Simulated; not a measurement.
# YF3 (Pnma): V_F (site 1), q = −1, part 2 of 2

One charge state (−1) of a vacancy in YF3 (Pnma), run in a cell of 64 host atoms with 1 F taken out.

Plane-wave PAW DFT, PBEsol; relaxation and single points of a defect supercell at fixed charge in a uniform background.

So far. Step 3 (Single point): Under PBEsol at the first k-point of a 2×2×2 shifted mesh, the highest filled state is spread over 7 of 63 atoms, and the lowest empty one, 1.52 eV above it, is spread over 7 of 63 atoms.

## 4. One more run at this charge

The first relaxation is repeated from another random start, with a change in its input.

File qm1.try0/input.yaml:

```yaml
crystal:
  lattice:
    - [6.33103595, 6.83936158, 0.0]
    - [-6.33103595, 6.83936158, 0.0]
    - [0.0, 0.0, 8.73806167]
  atoms:
    - { symbol: "Y", position: [0.19045052, 0.55954948, 0.46932742] }
    - { symbol: "Y", position: [0.69045052, 0.05954948, 0.46932742] }
    - { symbol: "Y", position: [0.05954948, 0.19045052, 0.21932742] }
    - { symbol: "Y", position: [0.55954948, 0.69045052, 0.21932742] }
    - { symbol: "Y", position: [0.44045052, 0.30954948, 0.28067258] }
    - { symbol: "Y", position: [0.94045052, 0.80954948, 0.28067258] }
    - { symbol: "Y", position: [0.30954948, 0.94045052, 0.03067258] }
    - { symbol: "Y", position: [0.80954948, 0.44045052, 0.03067258] }
    - { symbol: F, position: [0.30095837, 0.13589913, 0.1890046] }
    - { symbol: F, position: [0.80095837, 0.63589913, 0.1890046] }
    - { symbol: F, position: [0.44904163, 0.11410087, 0.4390046] }
    - { symbol: F, position: [0.94904163, 0.61410087, 0.4390046] }
    - { symbol: F, position: [0.36410087, 0.69904163, 0.0609954] }
    - { symbol: F, position: [0.86410087, 0.19904163, 0.0609954] }
    - { symbol: F, position: [0.38589913, 0.55095837, 0.3109954] }
    - { symbol: F, position: [0.88589913, 0.05095837, 0.3109954] }
    - { symbol: F, position: [0.38655222, 0.86344778, 0.29472565] }
    - { symbol: F, position: [0.88655222, 0.36344778, 0.29472565] }
    - { symbol: F, position: [0.36344778, 0.38655222, 0.04472565] }
    - { symbol: F, position: [0.86344778, 0.88655222, 0.04472565] }
    - { symbol: F, position: [0.13655222, 0.11344778, 0.45527435] }
    - { symbol: F, position: [0.63655222, 0.61344778, 0.45527435] }
    - { symbol: F, position: [0.11344778, 0.63655222, 0.20527435] }
    - { symbol: F, position: [0.61344778, 0.13655222, 0.20527435] }
    - { symbol: F, position: [0.11410087, 0.94904163, 0.1890046] }
    - { symbol: F, position: [0.61410087, 0.44904163, 0.1890046] }
    - { symbol: F, position: [0.13589913, 0.80095837, 0.4390046] }
    - { symbol: F, position: [0.63589913, 0.30095837, 0.4390046] }
    - { symbol: F, position: [0.05095837, 0.38589913, 0.0609954] }
    - { symbol: F, position: [0.55095837, 0.88589913, 0.0609954] }
    - { symbol: F, position: [0.19904163, 0.36410087, 0.3109954] }
    - { symbol: F, position: [0.69904163, 0.86410087, 0.3109954] }
    - { symbol: "Y", position: [0.19045052, 0.55954948, 0.96932742] }
    - { symbol: "Y", position: [0.69045052, 0.05954948, 0.96932742] }
    - { symbol: "Y", position: [0.05954948, 0.19045052, 0.71932742] }
    - { symbol: "Y", position: [0.55954948, 0.69045052, 0.71932742] }
    - { symbol: "Y", position: [0.44045052, 0.30954948, 0.78067258] }
    - { symbol: "Y", position: [0.94045052, 0.80954948, 0.78067258] }
    - { symbol: "Y", position: [0.30954948, 0.94045052, 0.53067258] }
    - { symbol: "Y", position: [0.80954948, 0.44045052, 0.53067258] }
    - { symbol: F, position: [0.30095837, 0.13589913, 0.6890046] }
    - { symbol: F, position: [0.80095837, 0.63589913, 0.6890046] }
    - { symbol: F, position: [0.44904163, 0.11410087, 0.9390046] }
    - { symbol: F, position: [0.94904163, 0.61410087, 0.9390046] }
    - { symbol: F, position: [0.36410087, 0.69904163, 0.5609954] }
    - { symbol: F, position: [0.86410087, 0.19904163, 0.5609954] }
    - { symbol: F, position: [0.38589913, 0.55095837, 0.8109954] }
    - { symbol: F, position: [0.88589913, 0.05095837, 0.8109954] }
    - { symbol: F, position: [0.38655222, 0.86344778, 0.79472565] }
    - { symbol: F, position: [0.88655222, 0.36344778, 0.79472565] }
    - { symbol: F, position: [0.86344778, 0.88655222, 0.54472565] }
    - { symbol: F, position: [0.13655222, 0.11344778, 0.95527435] }
    - { symbol: F, position: [0.63655222, 0.61344778, 0.95527435] }
    - { symbol: F, position: [0.11344778, 0.63655222, 0.70527435] }
    - { symbol: F, position: [0.61344778, 0.13655222, 0.70527435] }
    - { symbol: F, position: [0.11410087, 0.94904163, 0.6890046] }
    - { symbol: F, position: [0.61410087, 0.44904163, 0.6890046] }
    - { symbol: F, position: [0.13589913, 0.80095837, 0.9390046] }
    - { symbol: F, position: [0.63589913, 0.30095837, 0.9390046] }
    - { symbol: F, position: [0.05095837, 0.38589913, 0.5609954] }
    - { symbol: F, position: [0.55095837, 0.88589913, 0.5609954] }
    - { symbol: F, position: [0.19904163, 0.36410087, 0.8109954] }
    - { symbol: F, position: [0.69904163, 0.86410087, 0.8109954] }
  host:
    repeats: [1, 1, 2]
    atoms:
      - { symbol: "Y", position: [0.19045052, 0.55954948, 0.93865484] }
      - { symbol: "Y", position: [0.69045052, 0.05954948, 0.93865484] }
      # ... 30 more atoms of the perfect host
total_charge: -1
basis:
  ecutwfc: 420
  xc_grid: 2
hamiltonian:
  xc: pbesol
kpoints:
  mp_grid: { grid: [1, 1, 1], shift: [0.25, 0.25, 0.25] }
scf:
  occupations: { method: fixed }
  max_iter: 80
output:
  forces: true
  charged_corrections:
    epsilon: [2.82, 2.74, 2.68]
    static_epsilon: [10.04, 9.91, 15.72]
    defect_position: [0.363448, 0.386552, 0.544726]
relax:
  f_tol: 0.02
  max_steps: 40
  random_displacement: { amplitude: 0.05, seed: 1747 }
  constraints:
    - { sites: [1, 2, 3, 5, 6, 7, 8, 9, 11, 12, 13, 15, 16, 17, 18, 19, 20, 21, 22, 23, 24, 25, 26, 28, 29, 31, 32, 33, 34, 35, 37, 38, 39, 41, 42, 43, 44, 45, 46, 47, 48, 49, 50, 51, 52, 53, 54, 55, 57, 58, 59, 60, 61, 62], fix: xyz }
```

Started as:

```bash
$ dft run input.yaml --threads 4 --pin off --max-ram 7536MiB --backend cpu --events-out ev --progress --plain --runs-dir out
```

Elapsed: 41 s, on 4 threads of Arm Neoverse V2, shared host; peak memory 1.5 GiB; 2.5 min of CPU time.

The run converged with other settings, drawn as a test and not checked for convergence; the results below rest on the first set.

What was changed: neighbours alone relax (within 2.8 A).

Its energy stands 0.139 eV above that of the sound run.

From the caveats of place-levels on the PBEsol run of this state at a 2×2×2 shifted mesh, each cut to its opening words:

- charge −1: its displacements don't fall off away from the defect: farther atoms stand 0.026 Å off the host's places

## 5. Outcome

```json
{"charge": "−1", "total moment": "none, the run has no spin polarisation", "energy gained in the first finished relaxation of this state as set up": "1.27 eV, from the randomly displaced start", "largest displacement from the ideal sites": "0.18 Å", "atoms nearest to the centre": "Y 2.10, Y 2.17, Y 2.41, F 2.61, F 2.61, F 2.80, F 2.80, F 2.81, F 2.82, F 2.82, F 2.82 Å", "correction by place-levels, image charge and alignment (PBEsol)": "0.24 eV", "highest filled state at the first k-point": "spread over 7 of 63 atoms", "lowest empty state at the first k-point": "1.52 eV above it, spread over 7 of 63 atoms"}
```

What this shows: At charge −1 the cell relaxes by 1.27 eV from its start (a figure that depends in part on that start) in its first finished relaxation; after the last one (PBEsol) atoms stand up to 0.18 Å from the ideal sites; at the first k-point the highest filled state is spread over 7 of 63 atoms and the lowest empty one lies 1.52 eV above it. place-levels (PBEsol) holds charge −1 at 0 μB, and puts (0/−1) at 6.59 eV above the valence top, with a gap of 7.89 eV. The energy fell by 1.272 eV from the randomly displaced start; against the sites as typed, Y37 ends farthest off, by 0.18 Å, once the mean shift is taken out. Against a neutral run at the same places, place-levels reads the difference in charge as narrow (1.25 Å where it is widest against the cell, wide from 1.51 Å); the carrier so read can be that of either run. Keep in mind: the images are only 8.7 Å apart; PBEsol makes the gap too small and tends to spread out bound carriers.

[Logs are printed without paths, hosts, clocks, repeated set-up lines and the standing remarks that a program may print on its own settings, such as how far it seeks lower states.]

[Hosts, paths, dates, database ids (printed as entryN), source tags and the programs' standing remarks are cut or masked in the printed files.]

[A defect's name tells the site on which it was built; relaxed atoms can leave that site.]

[For some hosts the program warned that the k-mesh of the response run may be too coarse for force constants and the static dielectric constant; such warnings are not shown here.]
